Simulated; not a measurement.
# Cu3Au (Auricupride): optical spectrum from first principles

What colour and refractive index does Cu3Au (Auricupride) have at this level of theory?

Method: DFT, PBE, plane-wave PAW, default files, scalar-relativistic, independent-particle optical response without local fields.

## 1. Set-up

The structure is cubic, space group Pm-3m (No. 221). The conventional cell has a = 3.740 Å, b = 3.740 Å, c = 3.740 Å, α = 90.00°, β = 90.00°, γ = 90.00°. Nearest to Au lie 12 Cu at 2.64 Å. Cu has 8 Cu at 2.64 Å and 4 Au at 2.64 Å nearest. Farther neighbours are not listed.

## 2. Ground state and bands

First the ground state: is it a metal or has it a gap?

This step: DFT, PBE, plane-wave PAW, default files, scalar-relativistic, ground state.

Input file input.yaml:

```yaml
crystal:
  lattice:
    - [3.74, 0.0, 0.0]
    - [0.0, 3.74, 0.0]
    - [0.0, 0.0, 3.74]
  atoms:
    - { symbol: Au, position: [0.0, 0.0, 0.0] }
    - { symbol: Cu, position: [0.5, 0.5, 0.0] }
    - { symbol: Cu, position: [0.5, 0.0, 0.5] }
    - { symbol: Cu, position: [0.0, 0.5, 0.5] }
kpoints:
  mp_grid: { grid: [6, 6, 6] }
  band_path:
    path:
      - [[0.0, 0.0, 0.0], [0.0, 0.5, 0.0], [0.5, 0.5, 0.0], [0.0, 0.0, 0.0], [0.5, 0.5, 0.5], [0.0, 0.5, 0.0]]
      - [[0.5, 0.5, 0.0], [0.5, 0.5, 0.5]]
    npoints: 10
scf:
  occupations: { method: fermi_dirac, width: 0.05 }
  n_extra_bands: 8
hamiltonian:
  xc: pbe
  pseudopotentials: { kind: paw }
output:
  forces: true
  stress: true
  populations: true
  write_bands: true
  write_density: true
  write_potential: true
  elf: true
  volumetric_format: npy
```

The run is started by

```console
dft run input.yaml --threads 4 --pin off --max-ram 8192MiB --backend cpu --events-out ev --progress --plain --runs-dir out
```

Numbers of over 12 decimals in the logs are rounded to 6 here.

The log of the run:

```text
scf.n_extra_bands = 8 over 38 filled bands (N_el = 76.0): the run solves 46 bands
Engine: dft, x86_64-unknown-linux-gnu
Pseudopotentials: kind: paw
Pseudopotential: Au, paw, valence charge 19, recommended cutoff 420 eV (normal), Au.paw
Pseudopotential: Cu, paw, valence charge 19, recommended cutoff 420 eV (normal), Cu.paw
Functional definition: PBE
  parameter kappa = 0.804
  parameter beta = 0.066725
  exchange = pbe_x(kappa = kappa, mu = beta*pi^2/3)
  correlation = pbe_c(beta = beta)
Crystal: 4 atoms, lattice volume = 52.314 Å³
Basis set: ecut = 420 eV, 1021 PW (Γ), exchange–correlation on 50×50×50 points (8 copies of the dense FFT grid, shifted against one another)
Bands: 46, of which v1, the nominal top of the filled ones, is band 38 counted from 1 (37 counted from 0)
Symmetry: 48 space group operations
Space group: Pm-3m (ITA 221), of the structure as read, at distance tolerance 3.7e-5 Å
k-points: 20 of 216
Non-local potential: Au, projectors of the file, l = 0: 3, l = 1: 2, l = 2: 2, l = 3: 1
Non-local potential: Cu, projectors of the file, l = 0: 3, l = 1: 2, l = 2: 3, l = 3: 1
PAW form: soft (Blöchl's): semilocal exchange-correlation on the pseudo side does not see the compensation charge
PAW one-centre angular grid: Au, 590 points (default); XC on 64 Gauss nodes
PAW one-centre angular grid: Cu, 590 points (default); XC on 64 Gauss nodes
Initial density: superposition of atomic densities (neutral atoms: chi_scale 0, normalization atom), corrected by the library's trained network
Initial wavefunctions: pseudopotential atomic-orbital guess
Functional: x = pbe(κ = 0.804, μ = 0.219515), c = pbe(β = 0.066725)
SCF iter   1: F=—  HF=-33024.983332 eV  |F-HF|=—  |Δ(HF+E_count)|=         —  Δρ=1.90e-3  dr2=8.00e-4  ethr=1.77e-3  ⟨swp⟩=6.0  Hψ=3121  notcnv=0  defer=11
preconditioner: auto → Kerker (q_TF=auto, 2.904 Å⁻¹)  [metal: Δε(μ)=0.149 eV  Ē_g=10.567 eV  σ=0.050 eV  W_gap=0.50  n_scr=18 (ndim 8)  ℏωp=34.1 eV  f_vac=0.000  D(μ)=1.18/eV (n_scr^D=6)]
SCF iter   2: F=—  HF=-33024.983859 eV  |F-HF|=—  |Δ(HF+E_count)|=   5.28e-4  Δρ=1.03e-3  dr2=2.52e-4  ethr=1.05e-6  ⟨swp⟩=2.6  Hψ=1943  notcnv=0  defer=21
SCF iter   3: F=—  HF=-33024.983969 eV  |F-HF|=—  |Δ(HF+E_count)|=   1.10e-4  Δρ=2.29e-4  dr2=2.94e-5  ethr=3.31e-7  ⟨swp⟩=1.9  Hψ=919  notcnv=0  defer=22
SCF iter   4: F=—  HF=-33024.983937 eV  |F-HF|=—  |Δ(HF+E_count)|=   3.29e-5  Δρ=1.34e-4  dr2=8.37e-6  ethr=3.87e-8  ⟨swp⟩=2.0  Hψ=1203  notcnv=0  defer=22
SCF iter   5: F=—  HF=-33024.983935 eV  |F-HF|=—  |Δ(HF+E_count)|=   1.49e-6  Δρ=3.79e-5  dr2=1.14e-6  ethr=1.10e-8  ⟨swp⟩=2.2  Hψ=1349  notcnv=0  defer=22
SCF iter   6: F=—  HF=-33024.983935 eV  |F-HF|=—  |Δ(HF+E_count)|=   3.93e-7  Δρ=2.42e-5  dr2=3.84e-7  ethr=1.50e-9  ⟨swp⟩=2.0  Hψ=1401  notcnv=0  defer=22
SCF iter   7: F=-33024.983935 eV  HF=-33024.983935 eV  |F-HF|=1.23e-8  |Δ(HF+E_count)|=   7.20e-8  Δρ=2.98e-6  dr2=6.46e-9  ethr=1.32e-10  ⟨swp⟩=9.7  Hψ=6387  notcnv=0
SCF 1 converged in 7 iterations: F = -33024.983935 eV  dr2 = 6.46e-9
  greatest PAW one-centre occupation: 1.000 electrons in one spin orbital (limit 2), on the Au atom at site 0 (counted from 0), in its partial waves of l = 0
NSCF: frozen V_eff on 62 k-points
SCF converged after 7 iterations
Free energy (F): -33024.983935 eV
Harris-Foulkes:  -33024.983935 eV  (|F-HF|=1.23e-8)
Internal energy: -33024.973663 eV  (E = F + TS)
E sigma→0 (E₀):  -33024.978799 eV
Entropy (-TS):   -0.010272 eV (-2.568 meV/atom)
Fermi energy:    18.291268 eV
--- Per-component energies (eV) ---
  E_band       = -1253.131764
  E_kinetic    = 1504.918181
  E_local      = -14015.785040  (includes V_loc(G=0)·N_el)
  E_nonlocal   = 1249.804809
  E_hartree    = 6179.190640
  E_xc         = -496.896556
  E_vxc        = -622.303858  (∫ρ·V_xc dr)
  E_paw        = -14701.095310  (= ΣΔE_a)
  E_vpaw       = -1728.154194  (= ΣTr[D̂ρ^β])
  E_aug_tail   = 0.002033  (compensation charges beyond the density's cutoff)
  E_ewald      = -12745.112420
  E_smearing   = -0.010272  (= −TS)
  E_closure    = 0.000000  (closes the sum)
  Σ components = -33024.983935   (vs F -33024.983935, Δ=0.00e0)
--- Forces (eV/Å), atoms counted from 1 ---
  atom   1  Au    -0.00000000     0.00000000    -0.00000000
  atom   2  Cu     0.00000000    -0.00000000     0.00000000
  atom   3  Cu     0.00000000    -0.00000000     0.00000000
  atom   4  Cu     0.00000000    -0.00000000    -0.00000000
  max |Σ_I F_I| component: 8.91e-29 eV/Å
--- Stress (GPa, compression-positive) ---
        5.005003       0.000000       0.000000
        0.000000       5.005003       0.000000
        0.000000       0.000000       5.005003
  P = ⅓ Tr σ = 5.0050 GPa (50.050 kbar)
--- Band table (eV; the first three rows and the last of 20) ---
  k-point 0: bands = [... 34 lower, 16.8474, 16.8474, 16.8474, 19.4290, 19.4290, 19.4290, 24.2510, 25.7703, ... 4 higher]
  k-point 1: bands = [... 34 lower, 16.6136, 16.7167, 16.8470, 17.8657, 20.3587, 20.3587, 24.7678, 25.6549, ... 4 higher]
  k-point 2: bands = [... 34 lower, 16.2462, 16.4305, 16.7171, 16.8462, 22.1859, 22.1859, 25.2163, 25.3931, ... 4 higher]
  k-point 19: bands = [... 34 lower, 16.6335, 16.6335, 17.0756, 17.1069, 17.1069, 17.1069, 20.7302, 22.3683, ... 4 higher]
--- Löwdin populations: 4 sites ---
  site symbol       q [e]
     0     Au     18.8599
     1     Cu     18.8260
     2     Cu     18.8260
     3     Cu     18.8260
  spilling = 0.008714 (of n_electrons = 76.000000)
```

Wall time 6.7 s (4 threads of Intel Xeon 6975P-C (Granite Rapids), shared host); peak memory 0.54 GiB.

In the SCF lines HF is the Harris–Foulkes energy and dr2 the Hartree energy of the density residual, in eV; the loop may stop once dr2 is under the threshold and the program's other checks hold. Hψ counts applications of the Hamiltonian.

Read-outs, printed or worked out from the files:

| Property | Result |
| --- | --- |
| free energy | -33024.9839 eV |
| Fermi energy | 18.29 eV |
| electrons | 76 |
| symmetry operations | 48 |
| pressure | 5.005 GPa |
| volume | 52.31 Å³ |
| gap on the path | 0 eV |

There are states at the Fermi level within the smearing, so the occupations stay smeared and the carriers get a Drude term. The cell is left with a pressure of 5.0 GPa, as it stands unrelaxed at this level.

The electronic bands at the labelled points (eV, zero at the Fermi level; # counts the bands kept):

```tsv
point	#19	#20	#21	#22	#23	#24	#25	#26
Γ	-1.44	-1.44	-1.44	1.14	1.14	1.14	5.96	7.48
halfway	-1.80	-1.57	-1.54	-1.45	2.92	2.92	6.69	7.24
X	-2.06	-1.98	-1.57	-1.45	5.72	5.72	6.49	6.49
halfway	-1.87	-1.83	-1.62	-1.57	2.09	2.61	7.05	7.20
M	-2.29	-2.20	-0.57	-0.57	-0.47	0.26	8.50	9.41
halfway	-1.87	-1.84	-1.75	0.01	0.23	4.27	5.43	7.37
Γ	-1.44	-1.44	-1.44	1.14	1.14	1.14	5.96	7.48
halfway	-1.67	-1.62	-1.62	0.91	0.91	0.91	5.92	6.55
R	-1.66	-1.66	-1.22	-1.18	-1.18	-1.18	2.44	4.08
halfway	-1.77	-1.75	-1.71	-1.66	2.08	2.22	3.58	4.36
X	-2.06	-1.98	-1.57	-1.45	5.72	5.72	6.49	6.49
jump to M	-2.29	-2.20	-0.57	-0.57	-0.47	0.26	8.50	9.41
halfway	-1.91	-1.89	-0.67	-0.67	-0.54	-0.11	4.99	5.44
R	-1.66	-1.66	-1.22	-1.18	-1.18	-1.18	2.44	4.08
```

Electrostatic potential energy in the ac plane at fractional y = 0.000, with atoms of Au and Cu within 0.2 Å of it. With pseudopotentials it is smooth inside the atoms' cores, unlike the true potential.

Ten even steps from '_' (-37 eV) to '@' (21 eV), each cell a mean:
```
____..++%%@@@@@@@@@@%%==..__
__..--##%%@@@@@@@@@@%%**::..
==++##%%@@@@%%%%@@@@@@%%**++
%%%%@@@@%%##**++**%%@@@@%%%%
@@@@@@@@##==....::++%%@@@@@@
@@@@@@%%**..______::**@@@@@@
@@@@@@%%++..______::**@@@@@@
@@@@@@@@##--____..==##@@@@@@
%%@@@@@@%%**==--++##%%@@@@@@
++**##%%@@@@%%%%%%@@@@%%##**
..::==##@@@@@@@@@@@@@@##==::
____..++%%@@@@@@@@@@%%==..__
..__..==%%@@@@@@@@@@##--____
```
Atoms in or near the plane, at fractional coordinates: Au at (0.00, 0.00), Cu at (0.50, 0.50).

Valence density in the ac plane at fractional y = 0.000, with atoms of Au and Cu within 0.2 Å of it. It is the smooth field of the valence electrons, not physical close to the nuclei.

Ten steps, logarithmic in the rise over the least value, from '_' (0 e/Å³) to '@' (53 e/Å³), each cell a mean:
```
****++::..__________..--++**
++++--::____________..::==++
--::::..______________..::--
....______..::::::..____....
________..--****++--..______
________::++%%@@%%==::______
________::**@@@@%%++::______
________..==####**--..______
________..::--==--..________
::::..________..______....::
++==--..______________::--==
****==::..__________..--++**
##**++--..__________..==++**
```
Atoms in or near the plane, at fractional coordinates: Au at (0.00, 0.00), Cu at (0.50, 0.50).

## 3. Spectrum

The spectrum is a sum over vertical transitions between filled and empty bands at the fixed density, so many empty bands are needed.

This step: DFT, PBE, plane-wave PAW, default files, scalar-relativistic, independent-particle optical response without local fields.

input.yaml, the sections that differ from step 2:

```yaml
kpoints:
  mp_grid: { grid: [8, 8, 8] }
scf:
  occupations: { method: fermi_dirac, width: 0.05 }
output:
  optics:
    e_range: [0, 20]
    de: 0.05
    sigma: 0.1
    drude_damping: 0.03
    nscf_kmesh: { grid: [10, 10, 10] }
    bands: { spectra_wanted_up_to: 20 }
# crystal, hamiltonian: as in step 2
```

The log of the run:

```text
[...]
Crystal: 4 atoms, lattice volume = 52.314 Å³
Basis set: ecut = 420 eV, 1021 PW (Γ)
Bands: 46, of which v1, the nominal top of the filled ones, is band 38 counted from 1 (37 counted from 0)
[... 1 set-up line as in the run before ...]
[...]
k-points: 35 of 512
[...]
SCF iter   1: F=—  HF=-33024.981390 eV  |F-HF|=—  |Δ(HF+E_count)|=         —  Δρ=1.42e-3  dr2=7.09e-4  ethr=1.77e-3  ⟨swp⟩=5.9  Hψ=5363  notcnv=0  defer=20
[...]
SCF iter  10: F=-33024.981990 eV  HF=-33024.981990 eV  |F-HF|=7.28e-12  |Δ(HF+E_count)|=  7.28e-12  Δρ=6.93e-8  dr2=2.38e-12  ethr=1.00e-12  ⟨swp⟩=6.8  Hψ=4854  notcnv=0
SCF 1 converged in 10 iterations: F = -33024.981990 eV  dr2 = 2.38e-12
[...]
NSCF: frozen V_eff on 56 k-points
output.optics: what the bands over the 73 summed would add to eps1, eps2 and the energy-loss function is held between a lower and an upper bound (6 Lanczos steps). eps1, eps2 and their loss function (loss_summed_bands) are given on every row as the summed bands alone make them. Along an axis, on a row where the two bounds hold the loss function to about 1 % of the greater of itself and 0.5 % of |1/eps|, its cell (loss_completed) is given, with the completed eps1 and eps2 that it is formed of (a cell that is left empty reads nan in the table and null in the record). The two bounds hold it so along every axis on all 400 rows up to 20.000 eV. [rest of the remark cut]
SCF converged after 10 iterations
Free energy (F): -33024.981990 eV
[...]
Internal energy: -33024.969027 eV  (E = F + TS)
E sigma→0 (E₀):  -33024.975509 eV
Entropy (-TS):   -0.012963 eV (-3.241 meV/atom)
Fermi energy:    18.288712 eV
[...]
--- Band table (eV; the first three rows and the last of 35) ---
  k-point 0: bands = [... 34 lower, 16.8539, 16.8539, 16.8539, 19.4289, 19.4289, 19.4289, 24.2538, 25.7733, ... 4 higher]
  k-point 1: bands = [... 34 lower, 16.6823, 16.7105, 16.8536, 18.4318, 19.9962, 19.9962, 24.6464, 25.7062, ... 4 higher]
  k-point 2: bands = [... 34 lower, 16.4914, 16.7107, 16.7506, 16.8530, 21.2177, 21.2177, 24.9797, 25.5287, ... 4 higher]
  k-point 34: bands = [... 34 lower, 16.6352, 16.6352, 17.0694, 17.1088, 17.1088, 17.1088, 20.7370, 22.3718, ... 4 higher]
```

Wall time 41 s (4 threads); peak memory 1.5 GiB.

This step gave:

| Property | Result |
| --- | --- |
| main peak of the optical conductivity above 1 eV, first axis | 14.45 eV |
| Drude plasma energy, first axis | 7.292 eV |
| bands summed | 73 |
| spectra valid up to | 35.20 eV |
| program's estimate of the k-sum error in Im epsilon | 0.27 % |
| electrons in the f-sum | 29.64 |

The Im ε, any direction has structure finer than the step of the table below, so its rows give means over 1 eV, whole bins alone (the curve runs from 0.3 to 20 eV). Peaks (eV: height): 2.0: 9.49, 3.4: 8.89.

The Im ε, any direction by photon energy; means over each step:

photon energy (eV), Im ε, any direction and a bar:
```
        1         26 ##############################
        2          8 ########
        3          8 ########
        4          7 #######
        5          5 #####
        6          4 ####
        7          4 ###
        8          3 ##
        9          3 ##
       10          2 ##
       11          2 #
       12          2 #
       13          2 #
       14          2 #
       15          2 #
       16          2 #
       17          1 
       18          1 
       19          1
```

Table of Re ε, any direction by photon energy:

```tsv
photon energy (eV)	Re ε, any direction
1	-73.4
2	-9.52
3	-2.59
4	-2.74
5	-1.19
6	-0.251
7	-0.301
8	-0.323
9	0.386
10	0.408
11	0.669
12	0.824
13	0.460
14	0.549
15	0.264
16	0.350
17	0.388
18	0.434
19	0.543
20	0.816
```

Values under 1 per cm are given as 1. Absorption coefficient, any direction against photon energy:

```tsv
photon energy (eV)	absorption coefficient, any direction (1/cm)
0.500	8.7e5
1.000	8.7e5
1.500	7.3e5
2.000	6.9e5
2.500	7.0e5
3.000	7.0e5
3.500	8.6e5
4.000	8.8e5
4.500	8.7e5
5.000	9.2e5
5.500	9.1e5
6.000	8.9e5
6.500	9.6e5
7.000	1.0e6
7.500	1.1e6
8.000	1.0e6
8.500	9.8e5
9.000	9.3e5
9.500	1.0e6
10.000	1.0e6
10.500	1.0e6
11.000	1.0e6
11.500	1.0e6
12.000	1.1e6
12.500	1.2e6
13.000	1.3e6
13.500	1.3e6
14.000	1.3e6
14.500	1.4e6
15.000	1.4e6
15.500	1.3e6
16.000	1.3e6
16.500	1.3e6
17.000	1.3e6
17.500	1.3e6
18.000	1.2e6
18.500	1.2e6
19.000	1.2e6
19.500	1.1e6
20.000	1.1e6
```

Reflectivity at normal incidence, any direction against photon energy; read off at these points:

```tsv
photon energy (eV)	reflectivity at normal incidence, any direction (%)
0.5	95.7
1.0	95.7
1.5	93.6
2.0	67.5
2.5	57.1
3.0	46.4
3.5	47.8
4.0	46.5
4.5	39.2
5.0	37.6
5.5	34.4
6.0	29.4
6.5	28.7
7.0	29.6
7.5	29.1
8.0	26.7
8.5	22.6
9.0	18.5
9.5	18.9
10.0	18.5
10.5	17.1
11.0	14.9
11.5	14.5
12.0	14.9
12.5	16.5
13.0	17.3
13.5	16.7
14.0	14.8
14.5	17.4
15.0	16.5
15.5	15.2
16.0	14.1
16.5	12.9
17.0	12.7
17.5	11.9
18.0	11.0
18.5	9.42
19.0	9.20
19.5	7.84
20.0	6.50
```

Loss function −Im 1/ε at q → 0, any direction against energy loss; read off at these points:

```tsv
energy loss (eV)	loss function −Im 1/ε at q → 0, any direction
0.50	0.00124
1.00	0.00254
1.50	0.00715
2.00	0.0525
2.50	0.0836
3.00	0.119
3.50	0.105
4.00	0.136
4.50	0.167
5.00	0.181
5.50	0.219
6.00	0.246
6.50	0.241
7.00	0.248
7.50	0.283
8.00	0.331
8.50	0.391
9.00	0.398
9.50	0.357
10.00	0.392
10.50	0.414
10.75	0.430
11.00	0.420
11.50	0.403
12.00	0.383
12.50	0.370
13.00	0.411
13.50	0.449
14.00	0.459
14.50	0.444
15.00	0.518
15.50	0.570
16.00	0.583
16.50	0.603
17.00	0.632
17.50	0.662
18.00	0.695
18.15	0.703
18.50	0.673
19.00	0.689
19.50	0.692
20.00	0.581
```

From ε follow the optical constants at some laser and lamp lines:

```tsv
wavelength (nm)	n	k	R (%)	1/α
1550	1.29	10.902	95.8	11 nm
800	0.48	4.490	91.4	14 nm
532	1.45	2.989	61.2	14 nm
450	1.55	2.557	52.4	14 nm
405	1.71	2.245	44.8	14 nm
365	1.84	2.403	46.8	12 nm
248	1.45	1.812	37.6	11 nm
```

In reflection the computed colour is faintly yellow: x = 0.333, y = 0.349, luminous reflectivity 63 %.

## 4. What came out

* gap on the path: 0 eV
* main peak of the optical conductivity above 1 eV, first axis: 14.4 eV
* Drude plasma energy, first axis: 7.29 eV

**Reading.** At this level (PBE, independent particles) Cu3Au is a metal with a Drude plasma energy of 7.3 eV; it reflects 63 % at 550 nm. Along x the bare Drude plasma energy is 7.3 eV; Re ε first rises through zero at 8.54 eV, higher, since interband strength adds to the carriers'. Im ε is 2.5 there, so the loss peak at that energy is weak. In reflection the computed colour is faintly yellow: x = 0.333, y = 0.349, luminous reflectivity 63 %. In the base run ε includes the program's bounded estimate of what the bands above those summed add. The carriers' damping of 0.03 eV is typed, not computed; at 0.8 eV the carriers give 11 % of Im ε along the first axis; the rest comes from the sum over bands, which at low energy also holds close bands and the noise of the mesh. Spin-orbit coupling is left out although heavy atoms are present. The Fermi-Dirac width of 0.05 eV acts as an electron temperature of 580 K in the carriers' term.

[Logs are printed without paths, hosts, clocks, repeated set-up lines and the standing remarks that a program may print on its own settings, such as how far it seeks lower states.]

[Hosts, paths, dates, database ids (printed as entryN), source tags and the programs' standing remarks are cut or masked in the printed files.]
